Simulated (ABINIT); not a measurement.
# Quasiparticle gap of AgBr (Fm-3m) in ABINIT, part 2 of 2

Wanted: ground state, empty states, screening and self-energy for AgBr (Fm-3m).

ABINIT 10.8.3; PBE and many-body steps on it, plane waves. Known limits of the many-body steps: not at the basis limit; d shell near the gap, gap tends to lie low; no spin-orbit coupling; coarse k mesh.

So far. Step 2 (Ground state): The gap is indirect, with the least direct gap 1.93 eV higher. Step 3 (Bands along the symmetry lines): The gap is 0.672 eV, as in the run before at this level.

The database entry behind the starting cell differs from later determinations by our own check (about 0.6 % short of the room-temperature cell), so it need not match the best structure at ambient conditions.

## Step 4: Empty states on the mesh, 4×4×4 mesh, 97 bands

Level of this step: DFT, PBE, plane waves, norm-conserving pseudopotentials (ABINIT).

The sums over transitions need many empty states on a uniform mesh; this step solves for them.

Input file run.abi:

```
acell 3*1.0 Angstrom
rprim 
  -0.000000000000 2.870150000000 2.870150000000
  2.870150000000 0.000000000000 2.870150000000
  2.870150000000 2.870150000000 0.000000000000
ntypat 2
znucl 47 35
natom 2
typat 1 2
xred 
  0.000000000000 0.000000000000 0.000000000000
  0.500000000000 0.500000000000 0.500000000000
pp_dirpath "pseudos"
pseudos "Ag.upf, Br.upf"
ecut 37
ngkpt 4 4 4
nshiftk 1
shiftk 0 0 0
kptopt 1
chksymbreak 0
irdden 1
istwfk *1
nband 97
prtvol 0
optdriver 6
gwr_task "HDIAGO"
paral_kgb 0
occopt 1
indata_prefix "in"
outdata_prefix "out"
tmpdata_prefix "tmp"
```

On the command line:

```
$ OMP_NUM_THREADS=1 mpirun -n 4 abinit run.abi > log
```

Numbers of over 12 decimals in the logs are rounded to 6 here.

Output:

```text
[banner, memory and clock lines left out]
.Version 10.8.3 of ABINIT. v10.8.2 released Aug 2026.

 Symmetries : space group Fm -3 m (#225); Bravais cF (face-center cubic)
[... echo of the input left out ...]
== DATASET  1 ==================================================================
-   mpi_nproc: 4, omp_nthreads: 1 (-1 if OMP is not activated)

--- !DatasetInfo
iteration_state: {dtset: 1, }
dimensions: {natom: 2, nkpt: 8, mband: 97, nsppol: 1, nspinor: 1, nspden: 1, mpw: 3479, }
cutoff_energies: {ecut:  37.0, pawecutdg:  -1.0, }
electrons: {nelect:   2.60000000E+01, charge:   0.00000000E+00, occopt:   1.00000000E+00, tsmear:   1.00000000E-02, }

.Using double precision arithmetic; gwpc =  8

- Reading GS density from: in_DEN

--- Pseudopotential description ------------------------------------------------
- Ag Generated using ONCVPSP code by D. R. Hamann
- 47.00000  19.00000  171031                  znucl, zion, pspdat
12 -101130 2 -1 1538                          pspcod,pspxc,lmax,lloc,mmax
     nproj     2     2     2
  pspatm : epsatm=   27.55768671
         --- l  ekb(1:nproj) -->
             0    9.557566   -0.414742
             1    3.443234   -0.133519
             2   -1.597169   -0.391124
 pspatm: atomic psp has been read  and splines computed

- Br Generated using ONCVPSP code by D. R. Hamann
- 35.00000   7.00000  171031                  znucl, zion, pspdat
12 -101130 2 -1 1098                          pspcod,pspxc,lmax,lloc,mmax
     nproj     2     2     2
  pspatm : epsatm=   11.64859065
         --- l  ekb(1:nproj) -->
             0    8.455549    0.878460
             1    5.292495    0.880691
             2    2.589748    0.385882
 pspatm: atomic psp has been read  and splines computed

   1.01936321E+03                                ecore*ucvol(ha*bohr**3)

 Total charge density [el/Bohr^3]
)     Maximum=    2.1427E+00  at reduced coord.    0.0000    0.0889    0.9111
)     Minimum=    2.0410E-03  at reduced coord.    0.5111    0.4889    0.4889
   Integrated=    2.6000E+01

 === KS gaps after direct diagonalization ===
 Indirect band gap semiconductor
 Fundamental gap:     0.672 (eV)
   VBM:     4.902 (eV) at k: [ 5.0000E-01,  0.0000E+00,  0.0000E+00]
   CBM:     5.574 (eV) at k: [ 0.0000E+00,  0.0000E+00,  0.0000E+00]
 Direct gap:         2.604 (eV) at k: [ 0.0000E+00,  0.0000E+00,  0.0000E+00]

== END DATASET(S) ==============================================================

 -outvars: echo values of variables after computation  --------
           etotal      0.0000000000E+00
            nband          97
             nkpt           8
          spgroup         225
 [... the other variables as echoed above ...]

 Calculation completed.
```

The job ended after 29 s (4 MPI ranks of AMD EPYC 9R45, shared host; peak memory 2.8 GiB; 1.9 min of CPU time).

Numbers from this step:

- gap: 0.6721 eV
- k of the valence top: 0.5, 0, 0
- k of the conduction bottom: 0, 0, 0
- least direct gap: 2.604 eV
- k points computed: 8
- lowest point of the top converged band, above the valence top: 70.3708 eV

On this mesh the gap is 0.672 eV.

## Step 5: Screening, 4×4×4 mesh, 89 bands, screening to 136.1 eV

The RPA dielectric matrix is built and inverted for each q.

This step: RPA screening on PBE, plane waves, norm-conserving pseudopotentials.

run.abi, as its differences from that of step 4:

```diff
@@ -20,10 +20,11 @@
 chksymbreak 0
-irdden 1
 istwfk *1
-nband 97
-prtvol 0
-optdriver 6
-gwr_task "HDIAGO"
-paral_kgb 0
 occopt 1
+irdwfk 1
+optdriver 3
+nband 89
+ecuteps 5
+inclvkb 2
+awtr 1
+symchi 1
 indata_prefix "in"
```

Output:

```text
.Version 10.8.3 of ABINIT. v10.8.2 released Aug 2026.

 Symmetries : space group Fm -3 m (#225); Bravais cF (face-center cubic)
[... echo of the input left out ...]
== DATASET  1 ==================================================================
-   mpi_nproc: 4, omp_nthreads: 1 (-1 if OMP is not activated)

--- !DatasetInfo
iteration_state: {dtset: 1, }
dimensions: {natom: 2, nkpt: 8, mband: 89, nsppol: 1, nspinor: 1, nspden: 1, mpw: 3479, }
cutoff_energies: {ecut:  37.0, pawecutdg:  -1.0, }
electrons: {nelect:   2.60000000E+01, charge:   0.00000000E+00, occopt:   1.00000000E+00, tsmear:   1.00000000E-02, }

 SCREENING: Calculation of the susceptibility and dielectric matrices

 Based on a program developped by R.W. Godby, V. Olevano, G. Onida, and L. Reining.
 Incorporated in ABINIT by V. Olevano, G.-M. Rignanese, and M. Torrent.
.Using double precision arithmetic ; gwpc =  8

[... cell and pseudopotentials left out ...]
--------------------------------------------------------------------------------

 ==== K-mesh for the wavefunctions ====
 Number of points in the irreducible wedge :     8
[... list of points left out ...]
 Together with 48 symmetry operations and time-reversal symmetry
 yields    64 points in the full Brillouin Zone.

 ==== Q-mesh for the screening function ====
 Number of points in the irreducible wedge :     8
[... list of points left out ...]
 Together with 48 symmetry operations and time-reversal symmetry
 yields    64 points in the full Brillouin Zone.

 setmesh: FFT mesh size selected  =    30x   30x   30
          total number of points  =        27000

 vcoul_init : cutoff-mode = AUXILIARY_FUNCTION
 q-points for optical limit:   1
     1)      0.000010    0.000020    0.000030

- screening: taking advantage of time-reversal symmetry
- Maximum band index for partially occupied states nbvw = 13
- Remaining bands to be divided among processors   nbcw = 76
- Number of bands treated by each node ~19

 Number of electrons calculated from density =   26.0000; Expected =   26.0000
 average of density, n =  0.081477
 r_s =    1.4310
 omega_plasma =   27.5342 [eV]

 calculating chi0 at frequencies [eV] :
  1    0.000000E+00    0.000000E+00
  2    0.000000E+00    2.753418E+01

--------------------------------------------------------------------------------
  q-point number  1        q = ( 0.000000, 0.000000, 0.000000) [r.l.u.]
--------------------------------------------------------------------------------
[... chi0 elements left out ...]
 For q-point:  0.000010 0.000020 0.000030
  dielectric constant =   6.8254
  dielectric constant without local fields =   7.3628

  Average fulfillment of the sum rule on Im[epsilon] for q-point    1 :     62.21  [%]
[... wings left out ...]
  q-point number  2        q = ( 0.250000, 0.000000, 0.000000) [r.l.u.]
--------------------------------------------------------------------------------
[... chi0 elements left out ...]
  Average fulfillment of the sum rule on Im[epsilon] for q-point    2 :     76.59  [%]

 [... 6 further q-points ...]
```

Wall time 12 s (4 MPI ranks); peak memory 0.86 GiB; 48 s of CPU time.

This step gave:

```
ε∞ with local fields, on this mesh, along the program's q direction : 6.825
the same without local fields                                       : 7.363
plasma frequency                                                    : 27.53 eV
plane waves in the screening matrix                                 : 169
```

Local fields lower ε∞ by 7 %. On a Γ-centred mesh this coarse the value itself is usually too large, while a short band sum pulls it down.

## Step 6: Self-energy, 4×4×4 mesh, 89 bands, screening to 136.1 eV

The self-energy is evaluated for the states that the input lists, and the levels follow from it, in one-shot runs by the linearised quasiparticle equation.

This step: G0W0 on PBE, plane waves, norm-conserving pseudopotentials.

run.abi, as its differences from that of step 5:

```diff
@@ -23,8 +23,17 @@
 irdwfk 1
-optdriver 3
+optdriver 4
 nband 89
+gwcalctyp 0
+ecutsigx 37
+symsigma 1
+nkptgw 2
+kptgw 
+  0.5000000000 0.0000000000 0.0000000000
+  0.0000000000 0.0000000000 0.0000000000
+bdgw 
+  12 15
+  11 17
 ecuteps 5
-inclvkb 2
-awtr 1
-symchi 1
+irdscr 1
+ppmodel 1
 indata_prefix "in"
```

Output:

```text
.Version 10.8.3 of ABINIT. v10.8.2 released Aug 2026.

 Symmetries : space group Fm -3 m (#225); Bravais cF (face-center cubic)
[... echo of the input left out ...]
== DATASET  1 ==================================================================
-   mpi_nproc: 4, omp_nthreads: 1 (-1 if OMP is not activated)

--- !DatasetInfo
iteration_state: {dtset: 1, }
dimensions: {natom: 2, nkpt: 8, mband: 89, nsppol: 1, nspinor: 1, nspden: 1, mpw: 3479, }
cutoff_energies: {ecut:  37.0, pawecutdg:  -1.0, }
electrons: {nelect:   2.60000000E+01, charge:   0.00000000E+00, occopt:   1.00000000E+00, tsmear:   1.00000000E-02, }

 SIGMA: Calculation of the GW corrections

 Based on a program developped by R.W. Godby, V. Olevano, G. Onida, and L. Reining.
 Incorporated in ABINIT by V. Olevano, G.-M. Rignanese, and M. Torrent.
.Using double precision arithmetic ; gwpc =  8

[... cell and pseudopotentials left out ...]
--------------------------------------------------------------------------------

 ==== K-mesh for the wavefunctions ====
 Number of points in the irreducible wedge :     8
[... list of points left out ...]
 Together with 48 symmetry operations and time-reversal symmetry
 yields    64 points in the full Brillouin Zone.

 ==== Q-mesh for screening function ====
 Number of points in the irreducible wedge :     8
[... list of points left out ...]
 Together with 48 symmetry operations and time-reversal symmetry
 yields    64 points in the full Brillouin Zone.

 vcoul_init : cutoff-mode = AUXILIARY_FUNCTION
 q-points for optical limit:   1
     1)      0.000010    0.000020    0.000030
 setmesh: FFT mesh size selected  =    45x   45x   45
          total number of points  =        91125

 Number of electrons calculated from density =   26.0000; Expected =   26.0000
 average of density, n =  0.081477
 r_s =    1.4310
 omega_plasma =   27.5342 [eV]

 === KS Band Gaps ===
  >>>> For spin  1
   Minimum direct gap =   2.6040 [eV], located at k-point      :   0.0000  0.0000  0.0000
   Fundamental gap    =   0.6721 [eV], Top of valence bands at :   0.5000  0.0000  0.0000
                                       Bottom of conduction at :   0.0000  0.0000  0.0000
 SIGMA fundamental parameters:
 PLASMON POLE MODEL  1
 number of plane-waves for SigmaX                 3479
 number of plane-waves for SigmaC and W            169
 number of plane-waves for wavefunctions          3479
 number of bands                                    89
 number of independent spin polarizations            1
 number of spinorial components                      1
 number of k-points in IBZ                           8
 number of q-points in IBZ                           8
 number of symmetry operations                      48
 number of k-points in BZ                           64
 number of q-points in BZ                           64
 number of frequencies for dSigma/dE                 9
 frequency step for dSigma/dE [eV]                0.25
 number of omega for Sigma on real axis              0
 max omega for Sigma on real axis  [eV]           0.00
 zcut for avoiding poles [eV]                     0.10

 EPSILON^-1 parameters (SCR file):
 dimension of the eps^-1 matrix on file            169
 dimension of the eps^-1 matrix used               169
 number of plane-waves for wavefunctions          3479
 number of bands                                    89
 number of q-points in IBZ                           8
 number of frequencies                               2
 number of real frequencies                          1
 number of imag frequencies                          1

 matrix elements of self-energy operator (all in [eV])

 Perturbative Calculation

--- !SelfEnergy_ee
iteration_state: {dtset: 1, }
kpoint     : [   0.500,    0.000,    0.000, ]
spin       : 1
KS_gap     :    3.739
QP_gap     :    4.455
Delta_QP_KS:    0.717
data: !SigmaeeData |
     Band     E0 <VxcDFT>   SigX SigC(E0)      Z dSigC/dE  Sig(E)    E-E0       E
       12   4.902 -19.825 -24.070   3.558   0.799  -0.252 -20.374  -0.548   4.353
       13   4.902 -19.825 -24.070   3.558   0.799  -0.252 -20.374  -0.548   4.353
       14   8.640  -8.808  -4.761  -3.844   0.833  -0.201  -8.640   0.168   8.809
       15  11.496 -13.328  -7.291  -4.923   0.799  -0.251 -12.438   0.890  12.387

--- !SelfEnergy_ee
iteration_state: {dtset: 1, }
kpoint     : [   0.000,    0.000,    0.000, ]
spin       : 1
KS_gap     :    2.604
QP_gap     :    3.703
Delta_QP_KS:    1.099
data: !SigmaeeData |
     Band     E0 <VxcDFT>   SigX SigC(E0)      Z dSigC/dE  Sig(E)    E-E0       E
       11   2.970 -13.222 -16.694   2.542   0.798  -0.253 -13.965  -0.743   2.227
       12   2.970 -13.222 -16.694   2.542   0.798  -0.253 -13.965  -0.743   2.227
       13   2.970 -13.222 -16.694   2.542   0.798  -0.253 -13.965  -0.743   2.227
       14   5.574 -10.605  -6.493  -3.681   0.827  -0.210 -10.249   0.356   5.930
       15  14.829 -11.431  -6.553  -4.240   0.817  -0.223 -10.910   0.521  15.349
       16  14.829 -11.431  -6.553  -4.240   0.817  -0.223 -10.910   0.521  15.349
       17  14.829 -11.431  -6.553  -4.240   0.817  -0.223 -10.910   0.521  15.349

== END DATASET(S) ==============================================================
================================================================================

 -outvars: echo values of variables after computation  --------
           etotal      0.0000000000E+00
            nband          89
             nkpt           8
          spgroup         225
 [... the other variables as echoed above ...]

 Calculation completed.
```

It took 5.3 s on 4 MPI ranks; peak memory 0.79 GiB.

This step gave:

| Quantity | Value |
| --- | --- |
| G0W0 gap on the points computed | 1.577 eV |
| starting gap on the mesh | 0.6721 eV |
| k of the valence top | 0.5, 0, 0 |
| k of the conduction bottom | 0, 0, 0 |
| Z at the valence top | 0.799 |
| Z at the conduction bottom | 0.827 |
| least direct G0W0 gap on the computed points | 3.703 eV |

The gap on the mesh goes from 0.67 eV to 1.58 eV, a correction of +0.90 eV.

Limits: finite bands, cutoff and mesh; d shell near the gap, gap tends to lie low; no spin-orbit coupling; coarse k mesh. v1 is the top filled band, c1 the lowest empty one. The levels before and after the correction (eV, zero at the valence-band top of each column):

|  | conduction bottom | valence top |
| --- | --- | --- |
| Kohn-Sham | 0.67 | 0.00 |
| G0W0 | 1.58 | 0.00 |

```
                     level  energy (eV)
Kohn-Sham  (0.5 0 0) v2-v1        0.000
Kohn-Sham     (0.5 0 0) c1        3.739
Kohn-Sham     (0.5 0 0) c2        6.595
Kohn-Sham          Γ v3-v1       -1.932
Kohn-Sham             Γ c1        0.672
Kohn-Sham          Γ c2-c4        9.927
     G0W0  (0.5 0 0) v2-v1        0.000
     G0W0     (0.5 0 0) c1        4.456
     G0W0     (0.5 0 0) c2        8.034
     G0W0          Γ v3-v1       -2.126
     G0W0             Γ c1        1.577
     G0W0          Γ c2-c4       10.996
```

## Step 7: Where the time went

Times are wall times on 4 MPI ranks of AMD EPYC 9R45, shared host, good to a factor of about two.

```csv
step,time,share,memory (GiB)
ground state,7.1 s,11 %,0.36
bands along the symmetry lines,10 s,16 %,0.34
empty states on the mesh,29 s,45 %,2.8
screening,12 s,19 %,0.86
self-energy,5.3 s,8 %,0.79
```

## Step 8: Outcome

- PBE gap: 0.67 eV, indirect
- G0W0 gap on the mesh: 1.58 eV
- GW settings: 4×4×4 mesh, 89 bands, screening to 136.1 eV, Godby-Needs plasmon pole
- known limits: not at the basis limit; d shell near the gap, gap tends to lie low; no spin-orbit coupling; coarse k mesh

G0W0 moves the gap on the mesh from 0.67 eV to 1.58 eV (+0.90 eV), with Z of 0.80 and 0.83 at the edges. Local fields lower the RPA ε∞ on this mesh from 7.36 to 6.83; a Γ-centred mesh this coarse tends to raise both, most where the direct gap is narrow, while a short band sum lowers them. Only 2 of the mesh's irreducible points were corrected, so a valley elsewhere could overtake. The dearest step here is «empty states on the mesh». Bands and cutoff are finite, so the gap is not at the basis limit. The miss can reach some tenths of an eV and take either sign; the mesh is an error of its own. In the G0W0 run levels were corrected at 2 k points alone, so a gap called «on the mesh» is the least over those, and an edge elsewhere would be missed. The 4×4×4 mesh is coarse for this cell, which bears on the long-range parts of exchange and screening. A d shell, filled or nearly so, lies near the gap. One-shot GW converges very slowly in bands there, not always from below, and on a semilocal start the gap tends to come out low; starts rich in exact exchange can overshoot instead. The many-body steps are scalar-relativistic: spin-orbit coupling is not in them.

[Paths, hosts, dates, memory and timing lines, banners, echoed tables and standing remarks are left out of the program output.]

[Logs are printed without paths, hosts, clocks, repeated set-up lines and the standing remarks that a program may print on its own settings, such as how far it seeks lower states.]

[Runs of the session that timed out or met a known fault of the program may be left out.]

[Hosts, paths, dates, database ids (printed as entryN), source tags and the programs' standing remarks are cut or masked in the printed files.]

[G0W0 gaps are taken among the corrected bands and points alone; a level outside them can change the order at an edge.]

[Where the unnamed code stands beside ABINIT at settings called matched, ABINIT's density can come from a denser mesh and the files from another edition; pairs whose starting gaps differed by over 0.03 eV were left out, so agreement reads better than it is.]
